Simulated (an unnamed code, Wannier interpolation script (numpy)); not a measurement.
# Strain and the Hall conductivities of InHg

Aim: follow the Hall conductivities of InHg as the cell is strained.

Calculated with the unnamed code; PBE, plane waves, spinors with spin–orbit coupling; Wannier interpolation.

## (1) Starting point

Symmetry: R-3m, No. 166, trigonal system. Conventional cell: a = 3.592 Å, b = 3.592 Å, c = 13.072 Å, α = 90.00°, β = 90.00°, γ = 120.00°. Nearest to In lie 6 Hg at 3.01 Å. Nearest to Hg lie 6 In at 3.01 Å. Farther neighbours are not listed.

The cell is taken from the Crystallography Open Database. 

## (2) Self-consistent run, the unnamed code

Without spin–orbit coupling the spin Hall conductivity of a non-magnetic crystal vanishes, so the run uses two-component states. It also sets the energy scale for the windows of the Wannier step. A path through the zone is solved too, as a test for the model.

File input.yaml:

```yaml
crystal:
  lattice:
    - [1.796, 1.0369210835, 4.3573333333]
    - [-1.796, 1.0369210835, 4.3573333333]
    - [0.0, -2.0738421669, 4.3573333333]
  atoms:
    - { symbol: In, position: [0.5, 0.5, 0.5] }
    - { symbol: Hg, position: [0.0, 0.0, 0.0] }
kpoints:
  mp_grid: { grid: [7, 7, 7] }
  band_path:
    path:
      - [0.0, 0.0, 0.0]
      - [0.5, 0.5, 0.5]
      - [0.7955797149, 0.2044202851, 0.5]
      - [0.5, -0.2044202851, 0.2044202851]
      - [0.5, 0.0, 0.0]
      - [0.0, 0.0, 0.0]
    npoints: 15
scf:
  occupations: { method: fermi_dirac, width: 0.05 }
  n_extra_bands: 13
  max_iter: 120
hamiltonian:
  xc: pbe
magnetization:
  noncollinear: true
  spin_orbit: true
output:
  write_bands: true
  eigenvalues: true
checkpoint:
  write: ck
```

Started as:

```sh
$ dft run input.yaml --threads 2 --pin off --max-ram 5120MiB --backend cpu --events-out ev --progress --plain --runs-dir out
```

Numbers of over 12 decimals in the logs are rounded to 6 here.

Output:

```text
scf.n_extra_bands = 13 over 33 filled bands (N_el = 33.0): the run solves 46 bands
Engine: dft, aarch64-unknown-linux-gnu
Pseudopotentials: kind: paw_fr
Pseudopotential: In, paw_fr, valence charge 13, recommended cutoff 420 eV (normal), In.paw#standard-fr
Pseudopotential: Hg, paw_fr, valence charge 20, recommended cutoff 420 eV (normal), Hg.paw#standard-fr
Functional definition: PBE
[...]
k-point 0: bands = [... 29 lower, 6.6031, 11.8697, 11.8697, 13.5717, 13.5717, 18.8516, 18.8516, 19.6645, ... 9 higher]
  k-point 1: bands = [... 29 lower, 6.5339, 11.9692, 11.9692, 14.0780, 14.0780, 17.0745, 17.0745, 18.9639, ... 9 higher]
  k-point 2: bands = [... 29 lower, 6.6322, 11.6978, 11.6978, 14.0890, 14.0890, 15.9576, 15.9576, 18.1431, ... 9 higher]
  k-point 43: bands = [... 29 lower, 6.5544, 6.8644, 6.8644, 16.8655, 16.8655, 18.6295, 18.6295, 20.1053, ... 9 higher]
[key lines of the parts left out:]
SCF converged after 8 iterations
Magnetization: |M| = 0.0000 μB,  M = (+0.0000, +0.0000, +0.0000) μB
Free energy (F): -19453.821504 eV
Fermi energy:    13.017225 eV
```

Wall time 18 s (2 threads of Arm Neoverse V1, shared host); peak memory 0.54 GiB; 36 s of CPU time.

Numbers from this step:

| Item | Value |
| --- | --- |
| Fermi energy | 13.02 eV |

The run, held to time reversal, converged; its Fermi energy lies at 13.02 eV on this program's zero.

## (3) Overlaps and projections

Hall sums need up to millions of k-points, far too many to solve directly. Wannier functions carry the Hamiltonian from a coarse mesh to any point. States in the frozen window are kept exactly on the mesh, and the wide outer window gives the s and p orbitals states to project on.

Trial orbitals: In 5s, In 5p, Hg 6s, Hg 6p and Hg 5d (26 spinor functions). The windows are counted from the Fermi energy of the run before: outer to 29.6 eV above it, frozen to 3.0 eV.

input.yaml, the sections that differ from step 2:

```yaml
kpoints:
  mp_grid: { grid: [7, 7, 7] }
checkpoint:
  read: ck
output:
  wannier:
    kmesh: [5, 5, 5]
    projections:
      - { species: In, l: s, shell: 5 }
      - { species: In, l: p, shell: 5 }
      - { species: Hg, l: s, shell: 6 }
      - { species: Hg, l: p, shell: 6 }
      - { species: Hg, l: d, shell: 5 }
    seedname: w
    disentanglement: { window: [3.08, 42.64], frozen_window: [3.08, 16.02] }
# crystal, scf, hamiltonian, magnetization: as in step 2
```

Output:

```text
Hg: the file doesn't list 6p, so it is added from the neutral free atom; the dataset's partial waves leave at most 1.8e-3 of an orbital's norm unspanned inside its sphere
[...]
Crystal: 2 atoms, lattice volume = 48.688 Å³
Basis set: ecut = 420 eV, 921 PW (Γ)
Bands: 46, of which v1, the nominal top of the filled ones, is band 33 counted from 1 (32 counted from 0)
[...]
k-point 0: bands = [... 29 lower, 6.6031, 11.8697, 11.8697, 13.5717, 13.5717, 18.8516, 18.8516, 19.6644, ... 9 higher]
  k-point 1: bands = [... 29 lower, 6.5339, 11.9692, 11.9692, 14.0780, 14.0780, 17.0745, 17.0745, 18.9639, ... 9 higher]
  k-point 2: bands = [... 29 lower, 6.6323, 11.6978, 11.6978, 14.0890, 14.0890, 15.9576, 15.9576, 18.1431, ... 9 higher]
  k-point 43: bands = [... 29 lower, 6.5544, 6.8644, 6.8644, 16.8655, 16.8655, 18.6295, 18.6295, 20.1053, ... 9 higher]
[key lines of the parts left out:]
SCF converged after 2 iterations
Magnetization: |M| = 0.0000 μB,  M = (+0.0000, +0.0000, +0.0000) μB
Free energy (F): -19453.821504 eV
Fermi energy:    13.017222 eV
```

Wall time 45 s (2 threads); peak memory 0.94 GiB; 84 s of CPU time.

The run wrote the overlaps, projections and energies for the next step.

## (4) Berry-phase sums

Now the model is summed over the zone. Several meshes show the convergence; the finer ones use the symmetry of the state to skip equivalent points.

A script picks the subspace from the projections, lowers the spread by a short descent, and takes spin and orbital operators from the orthonormalised projections. Pairs of states closer than 0.02 eV are damped in the spin and orbital sums (the key broadening serves the optics alone). Meshes are rounded to multiples of the Wannier mesh, and the results are averaged over the point group, which imposes its zeros and equalities. The tops of the windows are set anew from the energies on the Wannier mesh. The key l_leaves_out drops the listed p shells from the orbital operator. 

File berry.in:

```
seed = w
model = projections
fermi_energy = 13.01722
temperature = 300
threads = 2
electrons = 15
meshes = 20 20 20  40 40 40  60 60 60
reduce_mesh = true
outer_window = 3.08 41.20
frozen_window = 3.08 16.02
subspace_iterations = 15
spread_steps = 150
start = atomic
l_leaves_out = 4  # p shells of the metals
broadening = 0.2
bands_file = bands.tsv
path = 0 0 0  0.5 0.5 0.5  0.79557971 0.20442029 0.5  0.5 -0.20442029 0.20442029  0.5 0 0  0 0 0
check_window = 1.5
```

Started as:

```sh
$ python berry.py berry.in
```

Output:

```text
Wannier interpolation of Berry-phase quantities

 bands 82, functions 26, k-points 125 (5 5 5), neighbours 8
 states in the outer window: 54 to 62; frozen: 14 to 20
 subspace: Omega_I = 27.1229 A^2 after 15 iterations; least singular value of the projections 1.89e-01; spread descent 45 steps; share on the trial orbitals 0.9863
 total spread 42.9089 A^2
   n      centre (A)                     spread (A^2)
   1    0.0000    0.0000    6.5360     1.8093
   2    0.0000    0.0000    6.5360     1.8093
   3    0.0000    0.0000    6.5360     2.0347
   4    0.0000    0.0000    6.5360     2.0347
   5    0.0000    0.0000    6.5360     2.3935
   6    0.0000    0.0000    6.5360     2.3935
[...]
sums are averaged over 24 operations of the point group (12 with time reversal)
 Fermi level of the model for 15 electrons at 300 K: 12.8303 eV (-187 meV from the typed one)

 bands on the path within 1.5 eV of the Fermi level: miss against the run's own, r.m.s. 100.2 meV, largest 233 meV (270 levels)
 model ready after 13 s

 anomalous Hall conductivity at the Fermi level (S/cm)
   mesh            T = 0: yz          zx          xy    |  T: yz          zx          xy       seconds   points summed
   20   20   20          0.0         0.0         0.0  |         0.0         0.0         0.0       5.4      8000
   40   40   40          0.0         0.0         0.0  |         0.0         0.0         0.0       5.5      8125
   60   60   60          0.0         0.0         0.0  |         0.0         0.0         0.0      15.5     23625
 mesh 20 20 20: spin Hall z:xy x:yz y:zx     179.6     260.8     216.9; orbital      19.4     175.6    -139.7; Nernst   0.000   0.000   0.000
 mesh 40 40 40: spin Hall z:xy x:yz y:zx     184.6     264.9     220.4; orbital      21.1     121.7    -146.6; Nernst   0.000   0.000   0.000
 mesh 60 60 60: spin Hall z:xy x:yz y:zx     163.2     246.7     205.8; orbital      29.8     145.0    -121.5; Nernst   0.000   0.000   0.000
 largest part removed by the averaging on the shifted mesh 20 20 20 (noise of model and mesh): ahc 0, shc 59, ohc 67

 at the Fermi level, T = 300 K: states below 14.998, density of states 0.815 /eV a cell
[...]
plasma energies xx yy zz (eV):    8.999    8.999    9.124
[...]
spin Hall conductivity ((hbar/e) S/cm); rows current, columns field
   x        19.1        0.0        0.0
             0.0      -19.1      246.7
             0.0     -205.8        0.0
   y         0.0      -19.1     -246.7
           -19.1        0.0        0.0
           205.8        0.0        0.0
   z         0.0      163.2        0.0
          -163.2        0.0        0.0
             0.0        0.0        0.0
 orbital (atom-centred) Hall conductivity ((hbar/e) S/cm); rows current, columns field
   x       -36.8        0.0        0.0
             0.0       36.8      145.0
             0.0      121.5        0.0
   y         0.0       36.8     -145.0
            36.8        0.0        0.0
          -121.5        0.0        0.0
   z         0.0       29.8        0.0
           -29.8        0.0        0.0
             0.0        0.0        0.0
[...]
done after 40 s
```

It took 40 s on 2 threads; peak memory 0.55 GiB; 69 s of CPU time.

The model misses the run's bands near the Fermi energy by more than 50 meV r.m.s. or 400 meV, so its sums are not taken as properties.

This step gave:

- least singular value of the projections: 0.1892
- miss along the path near the Fermi energy, r.m.s.: 0.1002 eV
- miss along the path near the Fermi energy, largest: 0.2335 eV

## (5) The state with spin–orbit coupling, the unnamed code

The cell is changed (axial strain -0.040, counted from the unstrained cell), and the chain is run anew.

The cell differs from the one that the last finished run ended in (a 4.826 → 4.688 Å, b 4.826 → 4.688 Å, c 4.826 → 4.688 Å, α 43.7 → 46.0°, β 43.7 → 46.0°, γ 43.7 → 46.0°).

input.yaml, the sections that differ from step 3:

```yaml
crystal:
  lattice:
    - [1.83303482, 1.05830315, 4.18304]
    - [-1.83303482, 1.05830315, 4.18304]
    - [0.0, -2.1166063, 4.18304]
  atoms:
    - { symbol: In, position: [0.5, 0.5, 0.5] }
    - { symbol: Hg, position: [0.0, 0.0, 0.0] }
kpoints:
  mp_grid: { grid: [7, 7, 7] }
  band_path:
    path:
      - [0.0, 0.0, 0.0]
      - [0.5, 0.5, 0.5]
      - [0.7906611479, 0.2093388521, 0.5]
      - [0.4999999996, -0.2093388514, 0.2093388518]
      - [0.4999999999, 4.0e-10, -3.0e-10]
      - [0.0, 0.0, 0.0]
    npoints: 15
output:
  write_bands: true
  eigenvalues: true
checkpoint:
  write: ck
# scf, hamiltonian, magnetization: as in step 3
```

Started as:

```sh
$ dft run input.yaml --threads 2 --pin off --max-ram 5120MiB --backend cpu --events-out ev --progress --plain --runs-dir out
```

Output:

```text
[...]
Crystal: 2 atoms, lattice volume = 48.688 Å³
Basis set: ecut = 420 eV, 943 PW (Γ)
Bands: 46, of which v1, the nominal top of the filled ones, is band 33 counted from 1 (32 counted from 0)
Symmetry: 12 space group operations + 12 with time reversal
[...]
k-points: 44 of 343
Projection manifold: j_resolved (fully-relativistic pseudo-atomic orbitals)
[...]
k-point 0: bands = [... 29 lower, 6.5341, 12.3960, 12.3960, 14.4334, 14.4334, 18.2694, 18.2694, 19.0865, ... 9 higher]
  k-point 1: bands = [... 29 lower, 6.4699, 12.4586, 12.4586, 14.7578, 14.7578, 16.8062, 16.8062, 18.4940, ... 9 higher]
  k-point 2: bands = [... 29 lower, 6.5533, 11.7230, 11.7230, 14.2314, 14.2314, 16.6686, 16.6686, 18.0843, ... 9 higher]
  k-point 43: bands = [... 29 lower, 6.5548, 6.9233, 6.9233, 16.4400, 16.4400, 18.1760, 18.1760, 19.6687, ... 9 higher]
[key lines of the parts left out:]
SCF converged after 8 iterations
Magnetization: |M| = 0.0000 μB,  M = (+0.0000, +0.0000, +0.0000) μB
Free energy (F): -19453.820508 eV
Fermi energy:    12.904508 eV
```

Run time: 18 s. Hardware: 2 threads; peak memory 0.53 GiB.

Numbers from this step:

* Fermi energy: 12.90 eV

The run, held to time reversal, converged; its Fermi energy lies at 12.90 eV on this program's zero.

## (6) The Wannier set

The Wannier step is made anew for this run.

Trial orbitals: In 5s, In 5p, Hg 6s, Hg 6p and Hg 5d (26 spinor functions). The windows are counted from the Fermi energy of the run before: outer to 29.6 eV above it, frozen to 3.0 eV.

input.yaml, the sections that differ from step 5:

```yaml
kpoints:
  mp_grid: { grid: [7, 7, 7] }
checkpoint:
  read: ck
output:
  wannier:
    kmesh: [5, 5, 5]
    projections:
      - { species: In, l: s, shell: 5 }
      - { species: In, l: p, shell: 5 }
      - { species: Hg, l: s, shell: 6 }
      - { species: Hg, l: p, shell: 6 }
      - { species: Hg, l: d, shell: 5 }
    seedname: w
    disentanglement: { window: [3.06, 42.52], frozen_window: [3.06, 15.9] }
# crystal, scf, hamiltonian, magnetization: as in step 5
```

Output:

```text
[...]
Crystal: 2 atoms, lattice volume = 48.688 Å³
Basis set: ecut = 420 eV, 943 PW (Γ)
Bands: 46, of which v1, the nominal top of the filled ones, is band 33 counted from 1 (32 counted from 0)
Symmetry: 12 space group operations + 12 with time reversal
[...]
k-points: 44 of 343
Projection manifold: j_resolved (fully-relativistic pseudo-atomic orbitals)
[...]
k-point 0: bands = [... 29 lower, 6.5342, 12.3960, 12.3960, 14.4334, 14.4334, 18.2694, 18.2694, 19.0865, ... 9 higher]
  k-point 1: bands = [... 29 lower, 6.4699, 12.4587, 12.4587, 14.7578, 14.7578, 16.8062, 16.8062, 18.4940, ... 9 higher]
  k-point 2: bands = [... 29 lower, 6.5533, 11.7231, 11.7231, 14.2314, 14.2314, 16.6686, 16.6686, 18.0843, ... 9 higher]
  k-point 43: bands = [... 29 lower, 6.5549, 6.9234, 6.9234, 16.4400, 16.4400, 18.1760, 18.1760, 19.6687, ... 9 higher]
[key lines of the parts left out:]
SCF converged after 2 iterations
Magnetization: |M| = 0.0000 μB,  M = (+0.0000, +0.0000, +0.0000) μB
Free energy (F): -19453.820508 eV
Fermi energy:    12.904515 eV
```

Elapsed: 45 s, on 2 threads; peak memory 0.94 GiB.

The run wrote the overlaps, projections and energies for the next step.

## (7) Interpolation on dense meshes

The script again builds its own model from the overlaps and sums it.

File berry.in:

```
seed = w
model = projections
fermi_energy = 12.90451
temperature = 300
threads = 2
electrons = 15
meshes = 20 20 20  40 40 40  60 60 60
reduce_mesh = true
outer_window = 3.06 41.27
frozen_window = 3.06 15.90
subspace_iterations = 15
spread_steps = 150
start = atomic
broadening = 0.2
bands_file = bands.tsv
path = 0 0 0  0.5 0.5 0.5  0.79066115 0.20933885 0.5  0.5 -0.20933885 0.20933885  0.5 4e-10 -3e-10  0 0 0
check_window = 1.5
```

Started as:

```sh
$ python berry.py berry.in
```

Output:

```text
Wannier interpolation of Berry-phase quantities

 bands 82, functions 26, k-points 125 (5 5 5), neighbours 8
 states in the outer window: 54 to 62; frozen: 14 to 20
 subspace: Omega_I = 26.9513 A^2 after 15 iterations; least singular value of the projections 1.95e-01; spread descent 45 steps; share on the trial orbitals 0.9858
 total spread 42.4620 A^2
   n      centre (A)                     spread (A^2)
   1    0.0000    0.0000    6.2746     1.7710
   2    0.0000    0.0000    6.2746     1.7710
   3    0.0000    0.0000    6.2746     2.0118
   4    0.0000    0.0000    6.2746     2.0118
   5    0.0000    0.0000    6.2746     2.3188
   6    0.0000    0.0000    6.2746     2.3188
[...]
sums are averaged over 24 operations of the point group (12 with time reversal)
 Fermi level of the model for 15 electrons at 300 K: 12.8282 eV (-76 meV from the typed one)

 bands on the path within 1.5 eV of the Fermi level: miss against the run's own, r.m.s. 89.9 meV, largest 232 meV (234 levels)
 model ready after 13 s

 anomalous Hall conductivity at the Fermi level (S/cm)
   mesh            T = 0: yz          zx          xy    |  T: yz          zx          xy       seconds   points summed
   20   20   20          0.0         0.0         0.0  |         0.0         0.0         0.0       5.3      8000
   40   40   40          0.0         0.0         0.0  |         0.0         0.0         0.0       5.3      8125
   60   60   60          0.0         0.0         0.0  |         0.0         0.0         0.0      15.3     23625
 mesh 20 20 20: spin Hall z:xy x:yz y:zx     189.4     319.1     279.5; orbital     569.0      62.0     883.2; Nernst   0.000   0.000   0.000
 mesh 40 40 40: spin Hall z:xy x:yz y:zx     190.9     270.9     236.1; orbital     575.4      57.0     881.8; Nernst   0.000   0.000   0.000
 mesh 60 60 60: spin Hall z:xy x:yz y:zx     184.8     276.4     241.4; orbital     569.0      64.4     882.0; Nernst   0.000   0.000   0.000
 largest part removed by the averaging on the shifted mesh 20 20 20 (noise of model and mesh): ahc 0, shc 42, ohc 60

 at the Fermi level, T = 300 K: states below 15.001, density of states 0.857 /eV a cell
[...]
plasma energies xx yy zz (eV):    9.199    9.199    9.599
[...]
spin Hall conductivity ((hbar/e) S/cm); rows current, columns field
   x        20.4        0.0        0.0
             0.0      -20.4      276.4
             0.0     -241.4        0.0
   y         0.0      -20.4     -276.4
           -20.4        0.0        0.0
           241.4        0.0        0.0
   z         0.0      184.8        0.0
          -184.8        0.0        0.0
             0.0        0.0        0.0
 orbital (atom-centred) Hall conductivity ((hbar/e) S/cm); rows current, columns field
   x        69.9        0.0        0.0
             0.0      -69.9       64.4
             0.0     -882.0        0.0
   y         0.0      -69.9      -64.4
           -69.9        0.0        0.0
           882.0        0.0        0.0
   z         0.0      569.0        0.0
          -569.0        0.0        0.0
             0.0        0.0        0.0
[...]
done after 39 s
```

Elapsed: 39 s, on 2 threads; peak memory 0.55 GiB.

The model misses the run's bands near the Fermi energy by more than 50 meV r.m.s. or 400 meV, so its sums are not taken as properties.

Numbers from this step:

* least singular value of the projections: 0.1953
* miss along the path near the Fermi energy, r.m.s.: 0.08990 eV
* miss along the path near the Fermi energy, largest: 0.2323 eV

## (8) SCF on spinors, the unnamed code

The cell is changed (volume strain -0.030, counted from the unstrained cell), and the chain is run anew.

The cell differs from the one that the last finished run ended in (a 4.688 → 4.777 Å, b 4.688 → 4.777 Å, c 4.688 → 4.777 Å, α 46.0 → 43.7°, β 46.0 → 43.7°, γ 46.0 → 43.7°).

input.yaml, the sections that differ from step 6:

```yaml
crystal:
  lattice:
    - [1.77785735, 1.02644642, 4.31331686]
    - [-1.77785735, 1.02644642, 4.31331686]
    - [0.0, -2.05289283, 4.31331686]
  atoms:
    - { symbol: In, position: [0.5, 0.5, 0.5] }
    - { symbol: Hg, position: [0.0, 0.0, 0.0] }
kpoints:
  mp_grid: { grid: [7, 7, 7] }
  band_path:
    path:
      - [0.0, 0.0, 0.0]
      - [0.5, 0.5, 0.5]
      - [0.7955797152, 0.2044202848, 0.5]
      - [0.5000000004, -0.2044202855, 0.204420285]
      - [0.5000000004, -1.0e-10, 6.0e-10]
      - [0.0, 0.0, 0.0]
    npoints: 15
output:
  write_bands: true
  eigenvalues: true
checkpoint:
  write: ck
# scf, hamiltonian, magnetization: as in step 6
```

Started as:

```sh
$ dft run input.yaml --threads 2 --pin off --max-ram 5120MiB --backend cpu --events-out ev --progress --plain --runs-dir out
```

Output:

```text
[...]
Crystal: 2 atoms, lattice volume = 47.228 Å³
Basis set: ecut = 420 eV, 909 PW (Γ)
Bands: 46, of which v1, the nominal top of the filled ones, is band 33 counted from 1 (32 counted from 0)
Symmetry: 12 space group operations + 12 with time reversal
[...]
k-points: 44 of 343
Projection manifold: j_resolved (fully-relativistic pseudo-atomic orbitals)
[...]
k-point 0: bands = [... 29 lower, 7.0680, 12.3300, 12.3300, 14.2432, 14.2432, 19.5224, 19.5224, 20.3566, ... 9 higher]
  k-point 1: bands = [... 29 lower, 6.9919, 12.4743, 12.4743, 14.7331, 14.7331, 17.6975, 17.6975, 19.6394, ... 9 higher]
  k-point 2: bands = [... 29 lower, 7.0921, 12.2635, 12.2635, 14.6398, 14.6398, 16.5957, 16.5957, 18.7905, ... 9 higher]
  k-point 43: bands = [... 29 lower, 7.0005, 7.3168, 7.3168, 17.5028, 17.5028, 19.2968, 19.2968, 20.8438, ... 9 higher]
[key lines of the parts left out:]
SCF converged after 8 iterations
Magnetization: |M| = 0.0000 μB,  M = (+0.0000, +0.0000, +0.0000) μB
Free energy (F): -19453.780526 eV
Fermi energy:    13.562204 eV
```

The job ended after 18 s (2 threads; peak memory 0.52 GiB).

Read from the output:

| Property | Result |
| --- | --- |
| Fermi energy | 13.56 eV |

The run, held to time reversal, converged; its Fermi energy lies at 13.56 eV on this program's zero.

(Continued in part 2 of 2.)

[Logs and program files are shortened in this print: banners, set-up blocks, solver, clock and traceback lines can be left out without a mark of their own.]

[Logs are printed without paths, hosts, clocks, repeated set-up lines and the standing remarks that a program may print on its own settings, such as how far it seeks lower states.]

[Hosts, paths, dates, database ids (printed as entryN), source tags and the programs' standing remarks are cut or masked in the printed files.]

[Where a cell is said to come from a database of computed structures, the database is the Materials Project.]

[Lattice constants of own cells that a recipe calls measured were typed without a cited source.]
